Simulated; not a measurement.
# Si3N4 (P6_3/m): P_Si, q = +1

One charge state (+1) of a substitutional impurity in Si3N4 (P6_3/m), run in a cell of 126 host atoms with 1 Si taken out and 1 P put in.

Calculated with an electronic-structure code; plane-wave PAW DFT, PBEsol; relaxation and single points of a defect supercell at fixed charge in a uniform background.

## Step 1: The starting structure

The cell holds 126 atoms: 53 Si, 72 N and 1 P. Cell: a = 13.206 Å, b = 13.206 Å, c = 8.731 Å, α = 90.0°, β = 90.0°, γ = 120.0°. It derives from Si3N4 (space group P6_3/m). Nearest the centre at fractional (0.353, 0.473, 0.583): P44 at 0.00 Å, N62 at 1.73 Å, N113 at 1.74 Å, N71 at 1.74 Å, N67 at 1.74 Å, Si86 at 2.91 Å, Si2 at 2.91 Å, Si56 at 3.00 Å. The cell carries charge +1.

Screening for the image-charge correction: ε∞ = (4.29, 4.29, 4.37), ε0 = (8.29, 8.29, 8.25), from a response run on this crystal (DFPT, PBEsol) at that run's own cell.

The cell's shortest repeat is 8.7 Å.

## Step 2: Geometry, PBEsol

Each atom starts 0.05 Å or so off its site in a random direction: a symmetric start keeps its symmetry, and would miss off-centre moves and Jahn–Teller distortions. Forces are taken at one point at (¼, ¼, ¼). The cell holds 1 electron fewer than the neutral one, with a uniform background that keeps it neutral on the whole.

qp1.relax/input.yaml reads:

```yaml
crystal:
  lattice:
    - [11.43668588, 6.60297367, 0.0]
    - [-11.43668588, 6.60297367, 0.0]
    - [0.0, 0.0, 2.91025578]
  atoms:
    - { symbol: Si, position: [0.01950046, 0.80655545, 0.75] }
    - { symbol: Si, position: [0.3528338, 0.47322211, 0.75] }
    - { symbol: Si, position: [0.68616713, 0.13988878, 0.75] }
    - { symbol: Si, position: [0.21294502, 0.01950046, 0.25] }
    - { symbol: Si, position: [0.54627835, 0.68616713, 0.25] }
    - { symbol: Si, position: [0.87961168, 0.3528338, 0.25] }
    - { symbol: Si, position: [0.13988878, 0.45372165, 0.25] }
    - { symbol: Si, position: [0.47322211, 0.12038832, 0.25] }
    - { symbol: Si, position: [0.80655545, 0.78705498, 0.25] }
    - { symbol: Si, position: [0.19344455, 0.21294502, 0.75] }
    - { symbol: Si, position: [0.52677789, 0.87961168, 0.75] }
    - { symbol: Si, position: [0.86011122, 0.54627835, 0.75] }
    - { symbol: Si, position: [0.12038832, 0.6471662, 0.75] }
    - { symbol: Si, position: [0.45372165, 0.31383287, 0.75] }
    - { symbol: Si, position: [0.78705498, 0.98049954, 0.75] }
    - { symbol: Si, position: [0.31383287, 0.86011122, 0.25] }
    - { symbol: Si, position: [0.6471662, 0.52677789, 0.25] }
    - { symbol: Si, position: [0.98049954, 0.19344455, 0.25] }
    - { symbol: "N", position: [0.0, 0.66666667, 0.75] }
    - { symbol: "N", position: [0.33333333, 0.33333333, 0.75] }
    - { symbol: "N", position: [0.66666667, 0.0, 0.75] }
    - { symbol: "N", position: [0.0, 0.33333333, 0.25] }
    - { symbol: "N", position: [0.33333333, 0.0, 0.25] }
    - { symbol: "N", position: [0.66666667, 0.66666667, 0.25] }
    - { symbol: "N", position: [0.21345843, 0.45653274, 0.75] }
    - { symbol: "N", position: [0.54679176, 0.12319941, 0.75] }
    - { symbol: "N", position: [0.8801251, 0.78986608, 0.75] }
    - { symbol: "N", position: [0.09025902, 0.8801251, 0.25] }
    - { symbol: "N", position: [0.42359235, 0.54679176, 0.25] }
    - { symbol: "N", position: [0.75692569, 0.21345843, 0.25] }
    - { symbol: "N", position: [0.12319941, 0.57640765, 0.25] }
    - { symbol: "N", position: [0.45653274, 0.24307431, 0.25] }
    - { symbol: "N", position: [0.78986608, 0.90974098, 0.25] }
    - { symbol: "N", position: [0.21013392, 0.09025902, 0.75] }
    - { symbol: "N", position: [0.54346726, 0.75692569, 0.75] }
    - { symbol: "N", position: [0.87680059, 0.42359235, 0.75] }
    - { symbol: "N", position: [0.1198749, 0.21013392, 0.25] }
    - { symbol: "N", position: [0.45320824, 0.87680059, 0.25] }
    - { symbol: "N", position: [0.78654157, 0.54346726, 0.25] }
    - { symbol: "N", position: [0.24307431, 0.78654157, 0.75] }
    - { symbol: "N", position: [0.57640765, 0.45320824, 0.75] }
    - { symbol: "N", position: [0.90974098, 0.1198749, 0.75] }
  supercell: [1, 1, 3]
  defects: [{ substitution: { at: 43, symbol: P } }]
total_charge: 1
basis:
  ecutwfc: 420
  xc_grid: 2
hamiltonian:
  xc: pbesol
  pseudopotentials: { kind: paw, paw: { folder: soft_1 }, xc_functional: pbe }
kpoints:
  mp_grid: { grid: [1, 1, 1], shift: [0.25, 0.25, 0.25] }
scf:
  occupations: { method: fixed }
  max_iter: 80
output:
  forces: true
  charged_corrections: { epsilon: [4.29, 4.29, 4.37], static_epsilon: [8.29, 8.29, 8.25] }
relax:
  f_tol: 0.02
  max_steps: 80
  random_displacement: { amplitude: 0.05, seed: 7676 }
checkpoint:
  write: "../qp1.relax.run"
  compress: false
  write_wavefunctions: true
  write_every: 100000
```

Started as:

```sh
$ dft run input.yaml --threads 8 --pin off --max-ram 22609MiB --backend cpu --events-out ev --progress --plain --runs-dir out
```

Numbers of over 12 decimals in the logs are rounded to 6 here.

What it wrote:

```text
[... repeated set-up lines and file paths are left out, and long positions are rounded to six places ...]
Engine: dft, aarch64-unknown-linux-gnu
Pseudopotentials: kind: paw
Pseudopotential: Si, paw, valence charge 4, recommended cutoff 420 eV (normal), soft_1/Si.paw
Pseudopotential: N, paw, valence charge 5, recommended cutoff 420 eV (normal), soft_1/N.paw
Pseudopotential: P, paw, valence charge 5, recommended cutoff 420 eV (normal), soft_1/P.paw
Functional definition: PBEsol
  exchange = pbesol_x
  correlation = pbesol_c
Crystal: 126 atoms, lattice volume = 1318.628 Å³
Basis set: ecut = 420 eV, 25805 PW (Γ), exchange–correlation on 180×180×120 points (8 copies of the dense FFT grid, shifted against one another)
Bands: 414, of which v1, the nominal top of the filled ones, is band 288 counted from 1 (287 counted from 0)
Symmetry: 1 space group operations
k-points: 1
Non-local potential: Si, projectors of the file, l = 0: 2, l = 1: 2, l = 2: 1
Non-local potential: N, projectors of the file, l = 0: 2, l = 1: 2, l = 2: 1
Non-local potential: P, projectors of the file, l = 0: 2, l = 1: 2, l = 2: 1
PAW form: soft (Blöchl's): semilocal exchange-correlation on the pseudo side does not see the compensation charge
PAW frozen core: Si, regenerated for the run's functional, and the local potential with it (the file was generated under x = pbe(κ = 0.804, μ = 0.219515), c = pbe(β = 0.066725))
PAW frozen core: N, regenerated for the run's functional, and the local potential with it (the file was generated under x = pbe(κ = 0.804, μ = 0.219515), c = pbe(β = 0.066725))
PAW frozen core: P, regenerated for the run's functional, and the local potential with it (the file was generated under x = pbe(κ = 0.804, μ = 0.219515), c = pbe(β = 0.066725))
PAW one-centre angular grid: Si, 110 points (default); XC on 64 Gauss nodes
PAW one-centre angular grid: N, 110 points (default); XC on 64 Gauss nodes
PAW one-centre angular grid: P, 110 points (default); XC on 64 Gauss nodes
Initial density: superposition of atomic densities (chi_scale 0.1, normalization cell, long waves kept (reshape's long-wave potential 0.07 eV rms))
Initial wavefunctions: pseudopotential atomic-orbital guess
Functional: x = pbesol(κ = 0.804, μ = 0.123457), c = pbesol(β = 0.046)
SCF iter   1: F=—  HF=-61185.166399 eV  |F-HF|=—  |Δ(HF+E_count)|=         —  Δρ=1.50e-1  dr2=3.16e2  ethr=3.10e-3  ⟨swp⟩=7.0  Hψ=1650  notcnv=0  defer=121
preconditioner: auto → Resta (q_TF=auto, 2.377 Å⁻¹)  ε∞=3.5  [insulator: Δε(μ)=6.071 eV  Ē_g=15.386 eV  n_scr=282 (ndim 8)  ℏωp=24.5 eV  f_vac=0.010  ε∞_Penn≈3.5]
SCF iter   2: F=—  HF=-61089.230152 eV  |F-HF|=—  |Δ(HF+E_count)|=    9.59e1  Δρ=4.88e-2  dr2=1.83e1  ethr=3.10e-3  ⟨swp⟩=5.0  Hψ=944  notcnv=0  defer=123
SCF iter   3: F=—  HF=-61085.763626 eV  |F-HF|=—  |Δ(HF+E_count)|=    3.47e0  Δρ=2.39e-2  dr2=4.21e0  ethr=3.10e-3  ⟨swp⟩=3.0  Hψ=429  notcnv=0  defer=123
SCF iter   4: F=—  HF=-61085.121035 eV  |F-HF|=—  |Δ(HF+E_count)|=   6.43e-1  Δρ=2.53e-3  dr2=9.15e-2  ethr=7.30e-4  ⟨swp⟩=4.0  Hψ=585  notcnv=0  defer=124
SCF iter   5: F=—  HF=-61085.147917 eV  |F-HF|=—  |Δ(HF+E_count)|=   2.69e-2  Δρ=1.56e-3  dr2=3.50e-2  ethr=1.59e-5  ⟨swp⟩=3.0  Hψ=601  notcnv=0  defer=124
SCF iter   6: F=—  HF=-61085.152916 eV  |F-HF|=—  |Δ(HF+E_count)|=   5.00e-3  Δρ=3.63e-4  dr2=2.61e-3  ethr=6.08e-6  ⟨swp⟩=3.0  Hψ=542  notcnv=0  defer=124
SCF iter   7: F=—  HF=-61085.154858 eV  |F-HF|=—  |Δ(HF+E_count)|=   1.94e-3  Δρ=1.21e-4  dr2=3.02e-4  ethr=4.52e-7  ⟨swp⟩=3.0  Hψ=875  notcnv=0  defer=124
SCF iter   8: F=—  HF=-61085.155379 eV  |F-HF|=—  |Δ(HF+E_count)|=   5.21e-4  Δρ=9.57e-5  dr2=1.19e-4  ethr=5.24e-8  ⟨swp⟩=2.0  Hψ=582  notcnv=0  defer=124
SCF iter   9: F=-61085.155392 eV  HF=-61085.155388 eV  |F-HF|=4.38e-6  |Δ(HF+E_count)|=   8.94e-6  Δρ=1.67e-5  dr2=4.08e-6  ethr=1.74e-9  ⟨swp⟩=3.0  Hψ=1504  notcnv=0
SCF 1 converged in 9 iterations: F = -61085.155392 eV  dr2 = 4.08e-6
  greatest PAW one-centre occupation: 0.795 electrons in one spin orbital (limit 2), on the N atom at site 21 (counted from 0), in its partial waves of l = 0
relax step   1: F+E_penalty+E_count = -61085.15539232 eV  Δ(F+E_penalty+E_count) = +0.000e0 eV  max|allowed force component| = 4.257e0 eV/Å  Δτ_max = 0.0000 Å  (9 SCF iters, dr2 threshold 1.00e-5 eV, accepted)
[... the SCF cycles and remarks between the steps are left out from here to the last step ...]
relax step   2: F+E_penalty+E_count = -61088.56870743 eV  Δ(F+E_penalty+E_count) = -3.413e0 eV  max|allowed force component| = 2.625e0 eV/Å  Δτ_max = 0.0464 Å  (6 SCF iters, dr2 threshold 1.00e-4 eV, accepted)
relax step   3: F+E_penalty+E_count = -61090.43329577 eV  Δ(F+E_penalty+E_count) = -1.865e0 eV  max|allowed force component| = 3.953e-1 eV/Å  Δτ_max = 0.0609 Å  (6 SCF iters, dr2 threshold 1.00e-4 eV, accepted)
relax step   4: F+E_penalty+E_count = -61090.45151134 eV  Δ(F+E_penalty+E_count) = -1.822e-2 eV  max|allowed force component| = 5.938e-2 eV/Å  Δτ_max = 0.0181 Å  (5 SCF iters, dr2 threshold 9.77e-6 eV, accepted)
SCF iter   1: F=—  HF=-61090.453575 eV  |F-HF|=—  |Δ(HF+E_count)|=         —  Δρ=2.98e-4  dr2=9.92e-4  ethr=2.75e-6  ⟨swp⟩=5.0  Hψ=794  notcnv=0  defer=124
SCF iter   2: F=—  HF=-61090.453316 eV  |F-HF|=—  |Δ(HF+E_count)|=   2.59e-4  Δρ=1.57e-4  dr2=2.71e-4  ethr=1.72e-7  ⟨swp⟩=3.0  Hψ=712  notcnv=0  defer=124
SCF iter   3: F=—  HF=-61090.453218 eV  |F-HF|=—  |Δ(HF+E_count)|=   9.76e-5  Δρ=4.20e-5  dr2=1.84e-5  ethr=4.71e-8  ⟨swp⟩=2.0  Hψ=508  notcnv=0  defer=124
SCF iter   4: F=—  HF=-61090.452420 eV  |F-HF|=—  |Δ(HF+E_count)|=   7.98e-4  Δρ=1.08e-5  dr2=1.73e-6  ethr=3.19e-9  ⟨swp⟩=2.0  Hψ=580  notcnv=0  defer=124
SCF iter   5: F=—  HF=-61090.452420 eV  |F-HF|=—  |Δ(HF+E_count)|=  3.27e-10  Δρ=3.29e-6  dr2=1.66e-7  ethr=3.00e-10  ⟨swp⟩=3.0  Hψ=796  notcnv=0  defer=124
SCF iter   6: F=-61090.452420 eV  HF=-61090.452420 eV  |F-HF|=1.11e-9  |Δ(HF+E_count)|=   3.05e-8  Δρ=1.45e-6  dr2=2.94e-8  ethr=1.74e-11  ⟨swp⟩=4.0  Hψ=1210  notcnv=0
SCF 5 converged in 6 iterations: F = -61090.452420 eV  dr2 = 2.94e-8
relax step   5: F+E_penalty+E_count = -61090.45241992 eV  Δ(F+E_penalty+E_count) = -9.086e-4 eV  max|allowed force component| = 1.848e-2 eV/Å  Δτ_max = 0.0051 Å  (6 SCF iters, accepted)
NSCF: frozen V_eff on 1 k-points
the band table was solved once a step of the walk had ended and its energy, with any forces and stress, was formed, with the checks that follow a solve (2162 applications of the Hamiltonian). They found nothing against the state; [...]
SCF converged after 6 iterations
Free energy (F): -61090.452420 eV
Harris-Foulkes:  -61090.452420 eV  (|F-HF|=1.11e-9)
Internal energy: -61090.452420 eV  (E = F + TS)
E sigma→0 (E₀):  -61090.452420 eV
Fermi energy:    7.928176 eV
--- Per-component energies (eV) ---
  E_band       = 466.919083
  E_kinetic    = 11959.062508
  E_local      = -18298.371638  (includes V_loc(G=0)·N_el)
  E_nonlocal   = 3673.602806
  E_hartree    = 6431.971852
  E_xc         = -7378.407784
  E_vxc        = -8129.742916  (∫ρ·V_xc dr)
  E_paw        = -35838.022739  (= ΣΔE_a)
  E_vpaw       = -1601.641978  (= ΣTr[D̂ρ^β])
  E_aug_tail   = 0.064496  (compensation charges beyond the density's cutoff)
  E_ewald      = -21644.093848
  E_core_change = 3.741928  (= ΣΔE_core)
  E_smearing   = -0.000000  (= −TS)
  E_closure    = 0.000000  (closes the sum)
  E_deformation_potential = 16.271939  (in the stress; not in F)
  Σ components = -61090.452420   (vs F -61090.452420, Δ=0.00e0)
--- Forces (eV/Å), atoms counted from 1 ---
  atom   1  Si     0.00121477    -0.00462902    -0.00006042
  atom   2  Si    -0.00790383    -0.00339553     0.00729506
  [... 41 atoms left out ...]
  atom  44  P     -0.01691956     0.01847954    -0.00062412
  [... 7 atoms left out ...]
  atom  52  Si     0.00041995     0.00235303    -0.00075249
  [... 3 atoms left out ...]
  atom  56  Si     0.01095054    -0.00148921    -0.00107104
  [... 5 atoms left out ...]
  atom  62  N     -0.00142267    -0.00576073     0.00062983
  [... 4 atoms left out ...]
  atom  67  N      0.00358908     0.00510695    -0.00208077
  [... 3 atoms left out ...]
  atom  71  N      0.00986460    -0.00131895     0.00498473
  [... 14 atoms left out ...]
  atom  86  Si    -0.00614850    -0.00191460    -0.00727460
  [... 2 atoms left out ...]
  atom  89  Si    -0.00109961    -0.00213605    -0.00088099
  [... 23 atoms left out ...]
  atom 113  N      0.00940425    -0.00308576    -0.00385061
  [... 13 atoms left out ...]
  max |Σ_I F_I| component: 3.85e-5 eV/Å
--- Charged-cell corrections in eV (Makov–Payne, q = +1.000 e, ε = [8.290, 8.290, 8.250]) ---
  F (periodic)     = -61090.452420  (uncorrected; the corrections below are reported, never added to it)
  E_corr1          = +0.218289  (monopole, q²α_M/2ε̄L, of the cell on which ε is isotropic)
  F Makov-Payne    = -61090.234130  (F + E_corr1; no measured alignment; for a localised charge, not one spread in a band: unchecked)
  no potential alignment in this run, which stands beside a crystal: run the host's input off dft write-host-input, and read the two finished runs by dft place-levels (neither reads a slab, a wire or a sheet, whose cell leaves a vacuum)
--- Band table (eV) ---
  k-point 0: bands = ["-10.8210", "-9.7307", "-9.5927", "-9.5042", [... 406 left out ...] "17.1278", "17.1431", "17.1532", "17.1923"]
--- Relaxed structure (5 steps of the walk, 5 accepted, 0 SCFs on fresh bases) ---
  F+E_penalty+E_count = -61090.45241992 eV   max|allowed force component| = 1.848e-2 eV/Å
  atoms:
    - { symbol: Si, position: [0.019932, 0.806745, 0.250287] }
    - { symbol: Si, position: [0.352172, 0.471171, 0.249530] }
    [... 41 atoms left out ...]
    - { symbol: P, position: [0.351863, 0.472575, 0.583328] }
    [... 7 atoms left out ...]
    - { symbol: Si, position: [0.191969, 0.212896, 0.583334] }
    [... 3 atoms left out ...]
    - { symbol: Si, position: [0.455872, 0.315363, 0.583332] }
    [... 5 atoms left out ...]
    - { symbol: N, position: [0.334138, 0.339244, 0.583346] }
    [... 4 atoms left out ...]
    - { symbol: N, position: [0.218628, 0.456898, 0.583317] }
    [... 3 atoms left out ...]
    - { symbol: N, position: [0.420654, 0.543942, 0.424768] }
    [... 14 atoms left out ...]
    - { symbol: Si, position: [0.352169, 0.471173, 0.917114] }
    [... 2 atoms left out ...]
    - { symbol: Si, position: [0.547372, 0.687307, 0.748235] }
    [... 23 atoms left out ...]
    - { symbol: N, position: [0.420666, 0.543944, 0.741878] }
    [... 13 atoms left out ...]
```

Run time: 88 s. Hardware: 8 threads of Arm Neoverse V2, shared host; peak memory 3.1 GiB; 11 min of CPU time.

The steps of the relaxation:

```csv
step,energy less that of the first step (eV),largest force component (eV/Å)
1,0.0000,4.2573
2,-3.4133,2.6252
3,-5.2779,0.3953
4,-5.2961,0.0594
5,-5.2970,0.0185
```

The atoms that moved most (Å, from the sites as typed, ahead of the random displacement, the mean shift of all atoms taken out):

```
atom      dx      dy      dz  length
 N71  -0.004  -0.041   0.071   0.082
N113  -0.004  -0.041  -0.071   0.082
 N62  -0.061   0.042   0.000   0.074
 N67   0.052   0.034   0.000   0.062
N119  -0.007  -0.044  -0.009   0.046
 N35  -0.007  -0.044   0.009   0.046
 N76  -0.010   0.035   0.000   0.036
 Si2   0.013  -0.021  -0.004   0.025
```

The largest force component ends at 0.0185 eV/Å, within the tolerance of 0.02 eV/Å. The energy fell by 5.30 eV, counted from the randomly displaced start.

Neighbours of P44 at the end:

| atom | distance (Å) |
| --- | --- |
| N62 | 1.656 |
| N113 | 1.665 |
| N71 | 1.665 |
| N67 | 1.666 |
| Si86 | 2.914 |
| Si2 | 2.914 |
| Si52 | 2.996 |
| Si56 | 3.008 |
| Si91 | 3.054 |
| Si49 | 3.054 |

(Continued in part 2 of 2.)

[Logs are printed without paths, hosts, clocks, repeated set-up lines and the standing remarks that a program may print on its own settings, such as how far it seeks lower states.]

[Hosts, paths, dates, database ids (printed as entryN), source tags and the programs' standing remarks are cut or masked in the printed files.]

[A defect's name tells the site on which it was built; relaxed atoms can leave that site.]

[For some hosts the program warned that the k-mesh of the response run may be too coarse for force constants and the static dielectric constant; such warnings are not shown here.]
